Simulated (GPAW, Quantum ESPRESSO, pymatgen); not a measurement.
# TiSb2: relaxed cells against the measured structure

The experiment: a structure determination of TiSb2 (doi:10.1021/ic070284p, 2007; from the Crystallography Open Database) gives coordinates of symmetry I4/mcm and, in the standard setting, a = 6.6600 Å, c = 5.8180 Å, at 293 K. Of 1 other database entry left by a screen for date, conditions and known doubts (one for each paper, copies merged, outliers from papers on other subjects dropped), 1 agrees within 0.3 % on the edges; its volume differs by -0.4 %. The calculations give a static lattice, without the thermal and zero-point expansion that the measured cell holds, so a cell somewhat smaller than measured can be the better one. How near does each level of theory come, and at what cost?

Calculated with Quantum ESPRESSO 7.5; plane-wave DFT, scalar-relativistic, without spin-orbit coupling; levels PBEsol, LDA, vdW-DF-cx, rVV10 and PBEsol-D3(BJ), program as each step says.

## (1) The starting structure

The structure is tetragonal, space group I4/mcm (No. 140). The conventional cell has a = 6.660 Å, b = 6.660 Å, c = 5.818 Å, α = 90.00°, β = 90.00°, γ = 90.00°. Nearest to Ti lie 2 Ti at 2.91 Å and 8 Sb at 2.92 Å. Nearest to Sb lie 1 Sb at 2.85 Å and 4 Ti at 2.92 Å. Farther neighbours are not listed.

As a file:

```cif
data_structure
_symmetry_space_group_name_H-M 'P 1'
_symmetry_Int_Tables_number 1
_cell_length_a 5.5353
_cell_length_b 5.5353
_cell_length_c 5.5353
_cell_angle_alpha 106.033
_cell_angle_beta 106.033
_cell_angle_gamma 116.592
_cell_volume 129.03
loop_
_atom_site_label
_atom_site_type_symbol
_atom_site_fract_x
_atom_site_fract_y
_atom_site_fract_z
_atom_site_occupancy
Ti1 Ti 0.25000 0.25000 0.00000 1
Ti2 Ti 0.75000 0.75000 0.00000 1
Sb3 Sb 0.65156 0.15156 0.80312 1
Sb4 Sb 0.15156 0.34844 0.50000 1
Sb5 Sb 0.34844 0.84844 0.19688 1
Sb6 Sb 0.84844 0.65156 0.50000 1
```

## (2) PBEsol, the base run (Quantum ESPRESSO, GBRV 1.5 ultrasoft)

PBEsol is the base level; it sets the cell against which the other runs are read. The cutoff is 544 eV.

pw.in

```
&control
  calculation = 'vc-relax'
  pseudo_dir = './'
  outdir = './tmp'
  disk_io = 'none'
  tstress = .true.
  tprnfor = .true.
  forc_conv_thr = 3.89e-04
  etot_conv_thr = 1.0e-4
  nstep = 60
/
&system
  ibrav = 0
  nat = 6
  ntyp = 2
  ecutwfc = 40
  ecutrho = 240
  occupations = 'smearing'
  smearing = 'fd'
  degauss = 0.00367
/
&electrons
  conv_thr = 3.0e-08
  mixing_beta = 0.4
  electron_maxstep = 120
/
&ions
/
&cell
  press_conv_thr = 0.15
/
ATOMIC_SPECIES
  Ti 47.867 ti_pbesol_v1.4.uspp.F.UPF
  Sb 121.760 sb_pbesol_v1.4.uspp.F.UPF
CELL_PARAMETERS angstrom
  -3.33000000 3.33000000 2.90900000
  3.33000000 -3.33000000 2.90900000
  3.33000000 3.33000000 -2.90900000
ATOMIC_POSITIONS crystal
  Ti 0.25000000 0.25000000 0.00000000
  Ti 0.75000000 0.75000000 0.00000000
  Sb 0.65156000 0.15156000 0.80312000
  Sb 0.15156000 0.34844000 0.50000000
  Sb 0.34844000 0.84844000 0.19688000
  Sb 0.84844000 0.65156000 0.50000000
K_POINTS automatic
  8 8 8 0 0 0
```

Run with:

```
OMP_NUM_THREADS=1 mpirun -n 4 pw.x -nk 4 -in pw.in > pw.x.log
```

Output:

```text
Program PWSCF v.7.5 starts

     This program is part of the open-source Quantum ESPRESSO suite
     for quantum simulation of materials; please cite
         "P. Giannozzi et al., J. Phys.:Condens. Matter 21 395502 (2009);
         "P. Giannozzi et al., J. Phys.:Condens. Matter 29 465901 (2017);
         "P. Giannozzi et al., J. Chem. Phys. 152 154105 (2020);
          URL
     in publications or presentations arising from this work. More details at

     Parallel version (MPI & OpenMP), running on       4 processor cores
     Number of MPI processes:                 4
     Threads/MPI process:                     1

     MPI processes distributed on     1 nodes
     33144 MiB available memory on the printing compute node when the environment starts

     Current dimensions of program PWSCF are:
     Max number of different atomic species (ntypx) = 10
     Max number of k-points (npk) =  40000
     Max angular momentum in pseudopotentials (lmaxx) =  4
     Message from routine setup:
     using ibrav=0 with symmetry is DISCOURAGED, use correct ibrav instead

     K-points division:     npool     =       4
     Subspace diagonalization in iterative solution of the eigenvalue problem:
     a serial algorithm will be used

     G-vector sticks info
     --------------------
     sticks:   dense  smooth     PW     G-vecs:    dense   smooth      PW
     Sum        1865    1237    409                54587    29683    5577

     Using Slab Decomposition

     bravais-lattice index     =            0
     lattice parameter (alat)  =      10.4603  a.u.
     unit-cell volume          =     870.7406 (a.u.)^3
     number of atoms/cell      =            6
     number of atomic types    =            2
     number of electrons       =        84.00
     number of Kohn-Sham states=           50
     kinetic-energy cutoff     =      40.0000  Ry
     charge density cutoff     =     240.0000  Ry
     scf convergence threshold =      3.0E-08
     mixing beta               =       0.4000
     number of iterations used =            8  plain     mixing
     energy convergence thresh.=      1.0E-04
     force convergence thresh. =      3.9E-04
     press convergence thresh. =      1.5E-01
     Exchange-correlation= SLA  PW   PSX  PSC
                           (   1   4  10   8   0   0   0)
     nstep                     =           60

     celldm(1)=  10.460292  celldm(2)=   0.000000  celldm(3)=   0.000000
     celldm(4)=   0.000000  celldm(5)=   0.000000  celldm(6)=   0.000000

     crystal axes: (cart. coord. in units of alat)
               a(1) = (  -0.601588   0.601588   0.525532 )
               a(2) = (   0.601588  -0.601588   0.525532 )
               a(3) = (   0.601588   0.601588  -0.525532 )

     reciprocal axes: (cart. coord. in units 2 pi/alat)
               b(1) = ( -0.000000  0.831133  0.951418 )
               b(2) = (  0.831133 -0.000000  0.951418 )
               b(3) = (  0.831133  0.831133  0.000000 )

     PseudoPot. # 1 for Ti read from file:
     ./ti_pbesol_v1.4.uspp.F.UPF
     Pseudo is Ultrasoft + core correction, Zval = 12.0
     Generated by new atomic code, or converted to UPF format
     Using radial grid of  851 points,  6 beta functions with:
                l(1) =   0
                l(2) =   0
                l(3) =   1
                l(4) =   1
                l(5) =   2
                l(6) =   2
     Q(r) pseudized with  6 coefficients,  rinner =    1.000   1.000   1.000
                                                       1.000   1.000

     PseudoPot. # 2 for Sb read from file:
     ./sb_pbesol_v1.4.uspp.F.UPF
     Pseudo is Ultrasoft + core correction, Zval = 15.0
     Generated by new atomic code, or converted to UPF format
     Using radial grid of  891 points,  6 beta functions with:
                l(1) =   0
                l(2) =   0
                l(3) =   1
                l(4) =   1
[...]
Q(r) pseudized with  8 coefficients,  rinner =    1.350   1.350   1.350
                                                       1.350   1.350

     atomic species   valence    mass     pseudopotential
     Ti               12.00    47.86700     Ti( 1.00)
     Sb               15.00   121.76000     Sb( 1.00)

     16 Sym. Ops., with inversion, found ( 8 have fractional translation)

   Cartesian axes

     site n.     atom                  positions (alat units)
         1        Ti     tau(   1) = (   0.0000000   0.0000000   0.2627658  )
         2        Ti     tau(   2) = (  -0.0000000   0.0000000   0.7882973  )
         3        Sb     tau(   3) = (   0.1823534   0.7839416   0.0000000  )
         4        Sb     tau(   4) = (   0.4192348   0.1823534   0.0000000  )
         5        Sb     tau(   5) = (   0.4192348  -0.1823534   0.5255315  )
         6        Sb     tau(   6) = (   0.1823534   0.4192348   0.5255315  )

     number of k points=    59  Fermi-Dirac smearing, width (Ry)=  0.0037
     [... k-point list left out ...]

     Dense  grid:    54587 G-vectors     FFT dimensions: (  54,  54,  54)

     Smooth grid:    29683 G-vectors     FFT dimensions: (  48,  48,  45)

     Estimated max dynamical RAM per process >     133.67 MB

     Estimated total dynamical RAM >     494.69 MB

     Check: negative core charge=   -0.000006

[...]
Pseudo is Ultrasoft + core correction, Zval = 12.0
     Generated by new atomic code, or converted to UPF format
     Using radial grid of  851 points,  6 beta functions with:
[...]
Q(r) pseudized with  6 coefficients,  rinner =    1.000   1.000   1.000
                                                       1.000   1.000

     PseudoPot. # 2 for Sb read from file:
     ./sb_pbesol_v1.4.uspp.F.UPF
     Pseudo is Ultrasoft + core correction, Zval = 15.0
     Generated by new atomic code, or converted to UPF format
     Using radial grid of  891 points,  6 beta functions with:
[...]
l(2) =   0
                l(3) =   1
                l(4) =   1
                l(5) =   2
                l(6) =   2
     Q(r) pseudized with  8 coefficients,  rinner =    1.350   1.350   1.350
                                                       1.350   1.350

     atomic species   valence    mass     pseudopotential
     Ti               12.00    47.86700     Ti( 1.00)
     Sb               15.00   121.76000     Sb( 1.00)

     16 Sym. Ops., with inversion, found ( 8 have fractional translation)

   Cartesian axes

     site n.     atom                  positions (alat units)
         1        Ti     tau(   1) = (  -0.0000000   0.0000000   0.2581187  )
         2        Ti     tau(   2) = (  -0.0000000   0.0000000   0.7743562  )
         3        Sb     tau(   3) = (   0.1834602   0.7830701   0.0000000  )
         4        Sb     tau(   4) = (   0.4161498   0.1834602   0.0000000  )
         5        Sb     tau(   5) = (   0.4161498  -0.1834602   0.5162375  )
         6        Sb     tau(   6) = (   0.1834602   0.4161498   0.5162375  )

     number of k points=    59  Fermi-Dirac smearing, width (Ry)=  0.0037
     [... k-point list left out ...]

     Dense  grid:    53419 G-vectors     FFT dimensions: (  54,  54,  54)

     Smooth grid:    29097 G-vectors     FFT dimensions: (  48,  48,  45)

     Estimated max dynamical RAM per process >     131.83 MB

     Estimated total dynamical RAM >     488.21 MB

     Check: negative core charge=   -0.000006

     Initial potential from superposition of free atoms

     starting charge      77.9999, renormalised to      84.0000

[...]
Starting wfcs are   56 randomized atomic wfcs

[...]
per-process dynamical memory:    92.2 Mb

     Self-consistent Calculation

[...]
c_bands:  1 eigenvalues not converged
     c_bands:  2 eigenvalues not converged
     c_bands:  1 eigenvalues not converged
[...]
total energy              =    -976.89937357 Ry
[...]
iteration # 10     ecut=    40.00 Ry     beta= 0.40
     Davidson diagonalization with overlap
     ethr =  3.75E-08,  avg # of iterations =  4.1

[...]
total cpu time spent up to now is      654.2 secs

     total energy              =    -976.89937752 Ry
     estimated scf accuracy    <       0.00000013 Ry

     iteration # 11     ecut=    40.00 Ry     beta= 0.40
     Davidson diagonalization with overlap
     ethr =  1.57E-10,  avg # of iterations =  4.9

[...]
total cpu time spent up to now is      661.6 secs

     total energy              =    -976.89937760 Ry
     estimated scf accuracy    <          7.6E-09 Ry

     iteration # 12     ecut=    40.00 Ry     beta= 0.40
     Davidson diagonalization with overlap
     ethr =  9.04E-12,  avg # of iterations =  5.7

     negative rho (up, down):  1.319E-03 0.000E+00

     total cpu time spent up to now is      670.5 secs

     total energy              =    -976.89937759 Ry
     estimated scf accuracy    <       0.00000017 Ry

     iteration # 13     ecut=    40.00 Ry     beta= 0.40
     Davidson diagonalization with overlap
     ethr =  9.04E-12,  avg # of iterations =  4.9

     negative rho (up, down):  1.319E-03 0.000E+00

     total cpu time spent up to now is      677.9 secs

     total energy              =    -976.89937760 Ry
     estimated scf accuracy    <          8.8E-09 Ry

     iteration # 14     ecut=    40.00 Ry     beta= 0.40
     Davidson diagonalization with overlap
     ethr =  9.04E-12,  avg # of iterations =  3.9

     negative rho (up, down):  1.319E-03 0.000E+00

     total cpu time spent up to now is      684.1 secs

     End of self-consistent calculation
     [... eigenvalues left out ...]
     the Fermi energy is    14.1204 ev

!    total energy              =    -976.89937760 Ry
     estimated scf accuracy    <          2.8E-12 Ry
     smearing contrib. (-TS)   =      -0.00096072 Ry
     internal energy E=F+TS    =    -976.89841688 Ry

     The total energy is F=E-TS. E is the sum of the following terms:
     one-electron contribution =    -331.21098292 Ry
     hartree contribution      =     216.52697701 Ry
     xc contribution           =    -210.64488809 Ry
     ewald contribution        =    -651.56952289 Ry

     convergence has been achieved in  14 iterations

     negative rho (up, down):  1.319E-03 0.000E+00

     Forces acting on atoms (cartesian axes, Ry/au):

[...]
atom    2 type  1   force =    -0.00000000   -0.00000000   -0.00000000
     atom    3 type  2   force =     0.00000674    0.00000674    0.00000000
     atom    4 type  2   force =    -0.00000674    0.00000674    0.00000000
     atom    5 type  2   force =    -0.00000674   -0.00000674    0.00000000
     atom    6 type  2   force =     0.00000674   -0.00000674   -0.00000000

     Total force =     0.000019     Total SCF correction =     0.000002
     SCF correction compared to forces is large: reduce conv_thr to get better values

     Computing stress (Cartesian axis) and pressure

     negative rho (up, down):  1.319E-03 0.000E+00
          total   stress  (Ry/bohr**3)                   (kbar)     P=        0.25
   0.00000118  -0.00000000   0.00000000            0.17       -0.00        0.00
  -0.00000000   0.00000118   0.00000000           -0.00        0.17        0.00
   0.00000000   0.00000000   0.00000283            0.00        0.00        0.42

     Message from routine punch:
     Nothing written, as per user request (disk_io='none')

     [... timings left out ...]
=------------------------------------------------------------------------------=
   JOB DONE.
=------------------------------------------------------------------------------=
```

The job ended after 11 min (4 MPI ranks of Arm Neoverse V1, shared host; peak memory 0.65 GiB).

Step by step:

| step | energy less that of the first step (eV) | largest force (eV/Å) | volume (Å³) |
| --- | --- | --- | --- |
| 1 | 0.0000 | 0.1702 | 129.03 |
| 2 | -0.0173 | 0.1313 | 127.65 |
| 3 | -0.0276 | 0.0593 | 125.93 |
| 4 | -0.0287 | 0.0282 | 125.75 |
| 5 | -0.0296 | 0.0067 | 125.75 |
| 6 | -0.0299 | 0.0182 | 125.89 |
| 7 | -0.0299 | 0.0144 | 125.94 |
| 8 | -0.0299 | 0.0057 | 125.95 |
| 9 | -0.0299 | 0.0010 | 125.93 |
| 10 | -0.0299 | 0.0001 | 125.92 |
| 11 | -0.0292 | 0.0002 | 125.92 |

| conventional cell, symmetrised | before | after | change |
| --- | --- | --- | --- |
| a (Å) | 6.660 | 6.638 | -0.3 % |
| b (Å) | 6.660 | 6.638 | -0.3 % |
| c (Å) | 5.818 | 5.715 | -1.8 % |
| volume (Å³/atom) | 21.51 | 20.99 | -2.4 % |

The atoms that moved most (Å, as changes of fractional coordinates times the final cell):

| atom | dx | dy | dz | length |
| --- | --- | --- | --- | --- |
| Sb3 | 0.009 | 0.009 | 0.000 | 0.013 |
| Sb4 | -0.009 | 0.009 | 0.000 | 0.013 |
| Sb5 | -0.009 | -0.009 | 0.000 | 0.013 |
| Sb6 | 0.009 | -0.009 | 0.000 | 0.013 |

The relaxed structure:

```
Ti Sb
1.0
    -3.31905    3.31905    2.85755
     3.31905   -3.31905    2.85755
     3.31905    3.31905   -2.85755
Ti Sb
2 4
Direct
  0.25000 0.25000 0.00000
  0.75000 0.75000 0.00000
  0.65298 0.15298 0.80597
  0.15298 0.34702 0.50000
  0.34702 0.84702 0.19403
  0.84702 0.65298 0.50000
```

Quantum ESPRESSO ends a cell relaxation with one calculation on a basis chosen anew, whose energy isn't comparable with those of the walk. The program keeps the symmetry of the start, so no distortion to lower symmetry was tested.

Conventional cell: a = 6.6381 Å (-0.33 %), c = 5.7151 Å (-1.77 %); volume 20.986 Å³ an atom.

PBEsol: volume error -2.4 %.

## (3) LDA

LDA binds too strongly as a rule, so it should give a small cell.

pw.in, as its differences from that of step 2:

```diff
@@ -32,4 +32,4 @@
 ATOMIC_SPECIES
-  Ti 47.867 ti_pbesol_v1.4.uspp.F.UPF
-  Sb 121.760 sb_pbesol_v1.4.uspp.F.UPF
+  Ti 47.867 ti_lda_v1.4.uspp.F.UPF
+  Sb 121.760 sb_lda_v1.4.uspp.F.UPF
 CELL_PARAMETERS angstrom
```

Output:

```text
[banner, memory and clock lines left out]
Program PWSCF v.7.5 starts

          URL

     Message from routine setup:
     using ibrav=0 with symmetry is DISCOURAGED, use correct ibrav instead

     G-vector sticks info

     bravais-lattice index     =            0
     lattice parameter (alat)  =      10.4603  a.u.
     unit-cell volume          =     870.7406 (a.u.)^3
     number of atoms/cell      =            6
[...]
Computing stress (Cartesian axis) and pressure

     negative rho (up, down):  7.440E-04 0.000E+00
          total   stress  (Ry/bohr**3)                   (kbar)     P=        0.67
[...]
-0.00000000   0.00000439  -0.00000000           -0.00        0.65       -0.00
  -0.00000000  -0.00000000   0.00000491           -0.00       -0.00        0.72

     Message from routine punch:
     Nothing written, as per user request (disk_io='none')

     [... timings left out ...]
[key lines of the parts left out:]
!    total energy              =    -976.96570319 Ry
the Fermi energy is    14.3607 ev
convergence has been achieved in  14 iterations
```

Elapsed: 10 min, on 4 MPI ranks; peak memory 0.63 GiB.

Conventional cell: a = 6.5823 Å (-1.17 %), c = 5.6730 Å (-2.49 %); volume 20.483 Å³ an atom.

LDA: volume error -4.8 %, against -2.4 % for PBEsol; the edges move by 0.84 % at most.

## (4) vdW-DF-cx

vdW-DF-cx is a nonlocal functional that holds dispersion in the density itself; it runs on the PBE potentials.

pw.in, as its differences from that of step 3:

```diff
@@ -20,2 +20,3 @@
   degauss = 0.00367
+  input_dft = 'vdw-df-cx'
 /
@@ -32,4 +33,4 @@
 ATOMIC_SPECIES
-  Ti 47.867 ti_lda_v1.4.uspp.F.UPF
-  Sb 121.760 sb_lda_v1.4.uspp.F.UPF
+  Ti 47.867 ti_pbe_v1.4.uspp.F.UPF
+  Sb 121.760 sb_pbe_v1.4.uspp.F.UPF
 CELL_PARAMETERS angstrom
```

Output:

```text
[banner, memory and clock lines left out]
Program PWSCF v.7.5 starts

          URL

     IMPORTANT: XC functional enforced from input :
     Exchange-correlation= VDW-DF-CX
                           (   1   4  27   0   1   0   0)
     Any further DFT definition will be discarded
     Please, verify this is what you really want

     Message from routine setup:
     using ibrav=0 with symmetry is DISCOURAGED, use correct ibrav instead

[...]
-0.00000000  -0.00000000   0.00000202           -0.00       -0.00        0.30

     Message from routine punch:
     Nothing written, as per user request (disk_io='none')

     [... timings left out ...]
Note: The following floating-point exceptions are signalling: IEEE_UNDERFLOW_FLAG
Note: The following floating-point exceptions are signalling: IEEE_UNDERFLOW_FLAG
Note: The following floating-point exceptions are signalling: IEEE_UNDERFLOW_FLAG
Note: The following floating-point exceptions are signalling: IEEE_UNDERFLOW_FLAG
[key lines of the parts left out:]
!    total energy              =    -977.55251968 Ry
the Fermi energy is    13.9756 ev
convergence has been achieved in  15 iterations
```

Wall time 12 min (4 MPI ranks); peak memory 0.93 GiB.

Conventional cell: a = 6.6545 Å (-0.08 %), c = 5.7371 Å (-1.39 %); volume 21.171 Å³ an atom.

vdW-DF-cx: volume error -1.6 %, against -2.4 % for PBEsol; the edges move by 0.39 % at most.

[end of part 1 of 2]

[Logs are printed without paths, hosts, clocks, repeated set-up lines and the standing remarks that a program may print on its own settings, such as how far it seeks lower states.]

[Hosts, paths, dates, database ids (printed as entryN), source tags and the programs' standing remarks are cut or masked in the printed files.]

[Quantum ESPRESSO's closing line is left out.]
